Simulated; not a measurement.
**Angle-resolved view of the (110) face of fcc Pd (12-atom slab)**

Wanted: the bands by layer, the work function or ionisation potential, and valence spectra of the (110) face of fcc Pd (12-atom slab). Spin–orbit coupling is left out of the bands unless a step names it.

Calculated with an electronic-structure code; DFT, PBEsol, plane-wave PAW, default files, scalar-relativistic.

This is a report of a sequence of runs, with most program output left out.

**1. The starting structure**

It takes space group Fm-3m (No. 225, cubic). The conventional cell has a = 3.893 Å, b = 3.893 Å, c = 3.893 Å, α = 90.00°, β = 90.00°, γ = 90.00°. Pd has 12 Pd at 2.75 Å nearest.

**2. The crystal that the slab is cut from**

The crystal itself, as given and without relaxation, is the reference for what the surface changes.

input.yaml reads:

```yaml
crystal:
  lattice:
    - [0.0, 1.9465, 1.9465]
    - [1.9465, 0.0, 1.9465]
    - [1.9465, 1.9465, 0.0]
  atoms:
    - { symbol: Pd, position: [0.0, 0.0, 0.0] }
kpoints:
  mp_grid: { grid: [10, 10, 10] }
scf:
  occupations: { method: fermi_dirac, width: 0.05 }
  n_extra_bands: 4
hamiltonian:
  xc: pbesol
  pseudopotentials: { kind: paw }
output:
  forces: true
  stress: true
```

Launch:

```
$ dft run input.yaml --threads 4 --pin off --max-ram 12288MiB --backend cpu --events-out ev --progress --plain --runs-dir out
```

Wall time 0.48 s (4 threads of Arm Neoverse V1, shared host); peak memory 0.25 GiB; 0.98 s of CPU time.

Numbers from this step:

```
free energy             : -6906.6654 eV
energy at zero smearing : -6906.6579 eV
smearing term TS        : 0.01486 eV
Fermi energy            : 19.68 eV
symmetry operations     : 48
pressure                : -2.764 GPa
```

At -2.8 GPa the cell is away from the equilibrium volume of this level: left free, it would shrink.

**3. Relaxation**

System of this step: Pd. The cell holds 12 atoms: 12 Pd. Its edges and angles: a = 3.893 Å, b = 2.753 Å, c = 28.140 Å, α = 90.0°, β = 90.0°, γ = 90.0°. It derives from Pd. How the cell was made: stoichiometric; both faces alike. Regions: L1, 1 atom (1 Pd); L2, 1 atom (1 Pd); L3, 1 atom (1 Pd); mid, 2 atoms (2 Pd); rest, 7 atoms (7 Pd). Vacuum lies along c.

The cut or typed positions aren't at rest, and spectra shift with geometry, so the relaxation comes first. 4 atoms are held to stand for the bulk.

input.yaml reads:

```yaml
crystal:
  lattice:
    - [3.893, 0.0, 0.0]
    - [0.0, 2.7527666992, 0.0]
    - [0.0, 0.0, 28.1402168454]
  atoms:
    - { symbol: Pd, position: [1.0, 0.0, 0.769013862] }
    - { symbol: Pd, position: [0.5, 0.5, 0.720102251] }
    - { symbol: Pd, position: [1.0, 0.0, 0.67119064] }
    - { symbol: Pd, position: [0.5, 0.5, 0.622279028] }
    - { symbol: Pd, position: [1.0, 0.0, 0.573367417] }
    - { symbol: Pd, position: [0.5, 0.5, 0.524455806] }
    - { symbol: Pd, position: [1.0, 0.0, 0.475544194] }
    - { symbol: Pd, position: [0.5, 0.5, 0.426632583] }
    - { symbol: Pd, position: [1.0, 0.0, 0.377720972] }
    - { symbol: Pd, position: [0.5, 0.5, 0.32880936] }
    - { symbol: Pd, position: [1.0, 0.0, 0.279897749] }
    - { symbol: Pd, position: [0.5, 0.5, 0.230986138] }
kpoints:
  mp_grid: { grid: [8, 12, 1] }
scf:
  occupations: { method: fermi_dirac, width: 0.05 }
  n_extra_bands: 11
hamiltonian:
  xc: pbesol
  pseudopotentials: { kind: paw }
output:
  forces: true
  write_potential: true
  volumetric_format: []
relax:
  f_tol: 0.03
  max_steps: 45
  constraints: [{ sites: [4, 5, 6, 7] }]
```

The job ended after 94 s (4 threads; peak memory 1.5 GiB).

Step by step:

```csv
step,energy less that of the first step (eV),largest force component (eV/Å)
1,0.0000,0.6489
2,-0.0785,0.3091
3,-0.0938,0.0224
4,-0.0938,0.0225
```

The run keeps the 8 symmetry operations that it works with, so distortions that break them were not tested.

The atoms that moved most (Å):

```csv
atom,dx,dy,dz,length
Pd1,0.000,0.000,-0.147,0.147
Pd12,0.000,0.000,0.147,0.147
Pd10,0.000,0.000,0.041,0.041
Pd3,0.000,0.000,-0.041,0.041
Pd4,0.000,0.000,-0.022,0.022
Pd9,0.000,0.000,0.022,0.022
```

This step gave:

* free energy: -82877.1775 eV
* energy at zero smearing: -82877.0595 eV
* smearing term TS: 0.2360 eV
* Fermi energy: 9.498 eV
* symmetry operations: 8
* work function, upper face: 4.955 eV
* work function, lower face: 4.955 eV

The relaxation ends 7.8 meV an atom lower, with a largest force component of 0.022 eV/Å on the free atoms.

**4. Bands by layer**

This is the main run. States are solved along the surface zone's path and weighed by where they lie along the normal, since photoemission sees the top layers.

input.yaml reads:

```yaml
crystal:
  lattice:
    - [3.893, 0.0, 0.0]
    - [0.0, 2.7527666992, 0.0]
    - [0.0, 0.0, 28.1402168454]
  atoms:
    - { symbol: Pd, position: [1.0, 0.0, 0.7637739136] }
    - { symbol: Pd, position: [0.5, 0.5, 0.7200621201] }
    - { symbol: Pd, position: [1.0, 0.0, 0.6697243329] }
    - { symbol: Pd, position: [0.5, 0.5, 0.6215099045] }
    - { symbol: Pd, position: [1.0, 0.0, 0.573367417] }
    - { symbol: Pd, position: [0.5, 0.5, 0.524455806] }
    - { symbol: Pd, position: [1.0, 0.0, 0.475544194] }
    - { symbol: Pd, position: [0.5, 0.5, 0.426632583] }
    - { symbol: Pd, position: [1.0, 0.0, 0.3784900955] }
    - { symbol: Pd, position: [0.5, 0.5, 0.3302756671] }
    - { symbol: Pd, position: [1.0, 0.0, 0.2799378799] }
    - { symbol: Pd, position: [0.5, 0.5, 0.2362260864] }
kpoints:
  mp_grid: { grid: [10, 14, 1] }
scf:
  occupations: { method: fermi_dirac, width: 0.05 }
  n_extra_bands: 12
hamiltonian:
  xc: pbesol
  pseudopotentials: { kind: paw }
output:
  forces: true
  write_potential: true
  volumetric_format: []
  efg: { contact_densities: true }
  dos:
    projected: true
    de: 0.05
    e_range: [-30, 12]
    method: { smearing: { sigma: 0.15, scheme: gaussian } }
  eigenstates:
    kpoints:
      - [0.5, 0.0, 0.0]
      - [0.4375, 0.0, 0.0]
      - [0.375, 0.0, 0.0]
      - [0.3125, 0.0, 0.0]
      - [0.25, 0.0, 0.0]
      - [0.1875, 0.0, 0.0]
      # [... 28 more points ...]
      - [0.5, 0.1, 0.0]
      - [0.5, 0.05, 0.0]
    e_range: [-8.0, 4.0]
    unfold:
      supercell_matrix: [[1, 0, 0], [0, 1, 0], [0, 0, 1]]
      layers:
        axis: 3
        edges: [0.094081, 0.305107, 0.431118, 0.568882, 0.694892, 0.905918]
```

Wall time 72 s (4 threads); peak memory 1.8 GiB; 4.7 min of CPU time.

Numbers from this step:

```
free energy                                    : -82877.1508 eV
energy at zero smearing                        : -82877.0288 eV
smearing term TS                               : 0.2440 eV
Fermi energy                                   : 9.502 eV
zero of energy                                 : Fermi level
share of occupied states in no projected shell : 0.0644 of the occupied states in the window
DOS at the Fermi level                         : 29.26 states/eV/cell
work function, upper face                      : 4.950 eV
work function, lower face                      : 4.950 eV
```

A(k,E), total over k along the path and E. Zero: Fermi level.

Values in eV⁻¹, 12 rows by 16 columns, each cell a mean:
```
 4.1  2.8  2.1  2.2  2.2  1.8  2.2  3.2  1.4  1.3  1.3  1.4  2.0  3.3  3.9  4.8
14.9 10.4  9.4  9.3  8.7  8.0 12.9 14.4 14.4 12.3 12.8 14.2  7.6  4.3  6.8 13.3
11.6 12.6 10.1  9.6 10.8 14.0 14.1 13.0 13.1 11.1  8.1  4.9 10.4  9.4  9.7 12.0
 9.0 11.3 12.9 13.6 14.5 12.7 12.7  9.1  8.4  9.1  7.9  9.4 10.3 10.9 12.5  9.3
13.5 14.7 14.4 11.8 10.3 11.9  6.5  4.0  4.9 10.8 11.8  8.3  8.9 13.7 13.4 12.8
15.9 13.5 14.6 14.7 12.7  8.2  6.9  6.9  7.1  7.0 11.4 15.4 15.9 17.3 16.3 16.9
 5.3  5.4  5.0  8.0 10.7 10.4  9.4  9.4  8.5  7.1  8.7 11.8 13.9 13.2 10.0  5.6
 6.2  7.0  7.6  6.8  7.4 12.1 11.8 10.6 10.8 11.7 11.2  8.5  7.2  8.7  9.3  6.3
10.1  8.1  7.0  6.5  5.6  4.5  8.3  9.6  9.7  8.3  5.6  5.0  4.2  2.5  4.8  9.8
 1.1  2.6  2.1  1.9  1.9  2.2  0.7  0.9  1.0  0.6  0.5  0.6  0.4  0.3  0.4  0.8
 0.3  0.7  2.1  1.7  2.0  0.8  0.2  0.2  0.2  0.2  0.2  0.2  0.2  0.2  0.2  0.2
 0.1  0.2  0.4  1.2  0.6  0.2  0.1  0.1  0.1  0.1  0.1  0.1  0.1  0.1  0.1  0.1
```
Columns: k along the path (Å⁻¹) from 0 to 3.90 (not evenly spaced); rows upwards: E (eV) from -7.7 to 1.08.

A(k,E), top over k along the path and E. Zero: Fermi level.

Ten even steps from '_' (0.01 eV⁻¹) to '@' (4.02 eV⁻¹), each cell a mean:
```
....________________......______::________________________................
::::::::......................::::......____________..______........::::::
##**++++============------====**==++++**++++++****####++::..__..::::--==##
%%%%##++++++========**++==++%%######%%####++==--======**##==------==**@@%%
====++========++++====**%%##++************##****--......==**========**====
----==**++++**********++====**++====--====++++--========--++======++==----
======++**==++++++++++++++++++==------====------==----======%%==++++======
**++++==++**==--==----==++==--::::::::..::--============----==@@%%++==++**
++****##**##%%######**++++==::::....::::::--==++==--------==++====++++++++
******++++++++****++======----::::::..::--::::--++******########**####****
++==----------====++****==----==========--::------++##############++++++++
....::::::::::::::----==++****++==============++++++======++++++++++......
--::........::::::::::--====----------::--------::----------==--::--==----
--========----::::::::----------==========----------::::::::..::----::----
::::::::--------::::::::::::--============++++==::................::----::
::--::::::::::::::::::..........::::::::::..............____________..::::
____......____________..__________________________________________________
____________........______________________________________________________
__________________________________________________________________________
__________________________________________________________________________
__________________________________________________________________________
__________________________________________________________________________
```
Columns: k along the path (Å⁻¹) from 0 to 3.90 (not evenly spaced); rows upwards: E (eV) from -7.7 to 1.08.

A(k,E), middle over k along the path and E. Zero: Fermi level.

Ten even steps from '_' (0.02 eV⁻¹) to '@' (5.13 eV⁻¹), each cell a mean:
```
::..____________________________..________________________............::::
::........____..................--....................______........::::::
====----------====------======++++******++****##****++==::..__..::..::--==
%%%%**========--------::::--**%%##**##****++==--==++**%%##==----------##%%
******++==------------==++**++++++++++++**==--::........--++--------==****
::--++++****++++++++++##%%****++====++==--==::::----::::::::====--==++==::
::----++==++####****%%##==++**++++==--==----==--==----==++++--::--++**--::
**++====++--::==++++--==++**==--::::::::--==**==----------====##**##====**
++**##%%**%%++==------==++++::......::::::++**%%==----------**++%%++++++++
%%%%%%%%@@@@@@%%##**++====----::::......------==%%**++++++++++**==**%%%%%%
##**++====++******++++==--::::::::::::::--::----==########%%@@@@**%%%%####
....----::::::==++++====----::----======--::::----==##%%%%**++##@@==......
::::..........::--==****==--==--==++++--::::::::--++======####==--==--::::
::::......::----::::::==%%##++++++====++++----==++++++++++==--++==--::::::
----====++==--::::::::--==**####++====++++%%@@%%++::::......::--******==--
****========----------::::::==++++++++++++++==----::::::--::::____::==++**
::::--::......................__..::::::..________......______________..::
______..__............____..______________________________________________
________..______________..________________________________________________
__________..________....__________________________________________________
____________........______________________________________________________
__________________________________________________________________________
```
Columns: k along the path (Å⁻¹) from 0 to 3.90 (not evenly spaced); rows upwards: E (eV) from -7.7 to 1.08.

Peaks of A(k,E) at the labelled points: for each region the eleven nearest the zero at most, each over 6 % of that point's highest, and the highest may be left out; weight and spread sum the levels within three half widths or 0.3 eV, so near peaks share levels. Peaks of the spectral function, the first 40 of 112 rows:

```csv
point,weight on,E (eV),A (1/eV),weight near the peak,rms spread of levels (eV)
X,total,-1.96,15.09,8,0.122
X,total,-1.88,15.33,8,0.122
X,total,-1.46,10,4,0.101
X,total,-1.28,9.676,4,0.101
X,total,-0.9,9.692,4,0.15
X,total,-0.6,17.17,8,0.173
X,total,-0.4,14.75,12,0.187
X,total,-0.12,26.25,14,0.14
X,total,0.38,9.019,2,0
X,total,0.76,7.82,2,0
X,top,-2.42,3.132,1.382,0.137
X,top,-1.96,2.882,1.49,0.118
X,top,-1.9,2.905,1.49,0.118
X,top,-1.46,2.258,0.834,0.098
X,top,-1.28,1.695,0.834,0.098
X,top,-0.9,1.76,0.795,0.15
X,top,-0.6,2.39,1.087,0.176
X,top,-0.14,5.496,2.736,0.122
X,top,0.36,1.716,0.372,0
X,top,0.76,1.014,0.226,0
X,middle,-2.92,7.792,3.43,0.12
X,middle,-2.42,4.491,1.681,0.13
X,middle,-1.82,3.632,1.843,0.122
X,middle,-1.26,2.009,0.618,0.09
X,middle,-0.88,1.962,1.545,0.126
X,middle,-0.6,4.789,2.085,0.155
X,middle,-0.42,3.726,3.003,0.19
X,middle,-0.12,6.173,2.948,0.129
X,middle,0.38,2.169,0.508,0
X,middle,0.76,2.339,0.641,0
Γ,total,-2.84,19.78,10,0.139
Γ,total,-2.26,13.54,6,0.158
Γ,total,-1.88,14.44,6,0.123
Γ,total,-1.42,16.2,9,0.15
Γ,total,-1.24,17.07,10,0.158
Γ,total,-0.6,12,4,0.07
Γ,total,-0.1,12.4,6,0.119
Γ,total,0.24,8.523,4,0.109
Γ,total,0.72,4.081,1,0
Γ,top,-2.52,2.851,2.177,0.203
```

The DOS has structure finer than the step of the table below, so its rows give means over 0.25 eV, whole bins alone (the curve runs from -8.97 to 0.825 eV). Peaks (eV: height): total -4.675: 23.5, -2.575: 32.1, -1.275: 24.4, -0.075: 32.3; Pd 4d -4.575: 22.2, -2.575: 30.6, -1.275: 23.1, -0.075: 30.5; Pd 5p* -6.575: 0.900, -5.175: 1.85, -2.475: 1.54, 0.025: 1.82; Pd 5s -4.775: 0.120.

* holds the states left over by the projection beside any projected weight of its own. The DOS by E, zero at the Fermi level; means over each step; values in states/eV/cell:

```csv
E (eV),total,Pd 4d,Pd 5p*,Pd 5s
-7.75,0,0,2.9e-6,0
-7.50,0.00178,0,0.00177,0
-7.25,0.0918,5.3e-4,0.0913,7.8e-7
-7.00,0.328,0.00327,0.324,3.2e-6
-6.75,0.565,0.0186,0.546,1.9e-5
-6.50,0.768,0.0384,0.729,5.6e-5
-6.25,0.927,0.0941,0.833,2.4e-4
-6.00,1.23,0.181,1.05,6.3e-4
-5.75,1.57,0.368,1.20,0.00184
-5.50,2.87,1.52,1.33,0.0131
-5.25,8.97,7.14,1.76,0.0670
-5.00,16.0,14.1,1.82,0.104
-4.75,22.4,20.7,1.61,0.116
-4.50,22.7,21.5,1.05,0.0924
-4.25,20.4,19.5,0.774,0.0604
-4.00,17.6,17.0,0.588,0.0343
-3.75,17.7,17.1,0.602,0.0195
-3.50,21.5,20.7,0.825,0.0168
-3.25,21.5,20.4,1.04,0.0137
-3.00,22.6,21.5,1.08,0.0124
-2.75,27.8,26.5,1.24,0.0117
-2.50,30.5,29.0,1.48,0.0123
-2.25,23.0,21.7,1.29,0.00777
-2.00,19.9,18.8,1.12,0.00486
-1.75,21.8,20.6,1.17,0.00762
-1.50,23.0,21.8,1.20,0.00875
-1.25,24.0,22.8,1.24,0.00846
-1.00,21.4,20.3,1.14,0.00716
-0.75,20.7,19.6,1.07,0.00667
-0.50,23.6,22.5,1.05,0.00650
-0.25,28.3,26.9,1.36,0.00803
0.00,27.9,26.2,1.73,0.00959
0.25,11.3,9.78,1.47,0.00603
0.50,3.52,1.80,1.71,0.00484
```

This run's widths, added to any smearing of the DOS itself: Gaussian 0.45 eV, Lorentzian 0.1 eV plus 0.03 an eV of depth. Intensity against binding energy, zero at the Fermi level; values in % of the maximum within 13 eV:

```csv
binding energy (eV),21.2 eV,40.8 eV,150 eV,1486.7 eV,5950 eV
-1.0,1.84,1.75,1.79,1.77,1.75
-0.5,5.24,4.97,5.10,5.07,5.00
0.0,58.5,55.3,56.8,56.7,55.9
0.5,98.5,99.2,99.0,91.3,88.1
1.0,89.5,88.1,88.8,84.5,82.3
1.5,92.8,92.7,92.6,87.5,85.3
2.0,87.9,86.9,87.3,83.2,81.3
2.5,99.3,90.0,94.1,99.2,99.0
3.0,86.9,77.4,81.8,87.2,87.1
3.5,78.7,70.9,74.9,77.4,76.6
4.0,65.1,52.0,58.4,68.2,69.1
4.5,62.8,43.5,52.6,70.3,73.3
5.0,39.5,24.4,31.2,47.0,50.5
5.5,12.0,7.35,9.51,14.5,16.1
6.0,3.64,2.48,3.12,4.10,4.75
6.5,1.84,1.30,1.63,2.00,2.38
7.0,1.12,0.824,1.000,1.20,1.39
7.5,0.761,0.588,0.678,0.814,0.876
8.0,0.573,0.453,0.512,0.609,0.638
8.5,0.454,0.364,0.407,0.480,0.498
```

Maxima picked by a test of local sharpness, so broad peaks and shoulders can be missing; peaks within 0.45 eV of a curve's cut are left out. Valence peaks, by row:

```csv
photon energy (eV),binding energy (eV),height (% of the maximum within 13 eV),main shell,its share (%)
21.2,2.55,99.63,Pd 4d,99.77
21.2,1.4,93.07,Pd 4d,99.77
21.2,0.4,100,Pd 4d,99.8
40.8,2.45,90.42,Pd 4d,99.98
40.8,1.55,92.85,Pd 4d,99.98
40.8,0.45,100,Pd 4d,99.98
150,2.5,94.36,Pd 4d,99.67
150,1.5,92.67,Pd 4d,99.71
150,0.4,100,Pd 4d,99.74
1487,4.4,71.06,Pd 4d,99.71
1487,2.55,100,Pd 4d,99.78
1487,1.35,88.23,Pd 4d,99.78
1487,0.35,93.29,Pd 4d,99.8
5950,4.45,73.7,Pd 4d,98.64
5950,2.6,100,Pd 4d,99.13
5950,1.35,86.26,Pd 4d,99.08
5950,0.35,90.59,Pd 4d,99.17
```

(Continued in part 2 of 2.)

[Logs are printed without paths, hosts, clocks, repeated set-up lines and the standing remarks that a program may print on its own settings, such as how far it seeks lower states.]

[Hosts, paths, dates, database ids (printed as entryN), source tags and the programs' standing remarks are cut or masked in the printed files.]

[Maps of the electrostatic potential energy from the program leave out the sawtooth potential of an applied field or a dipole correction, so their vacuum need not be flat; work functions include it.]
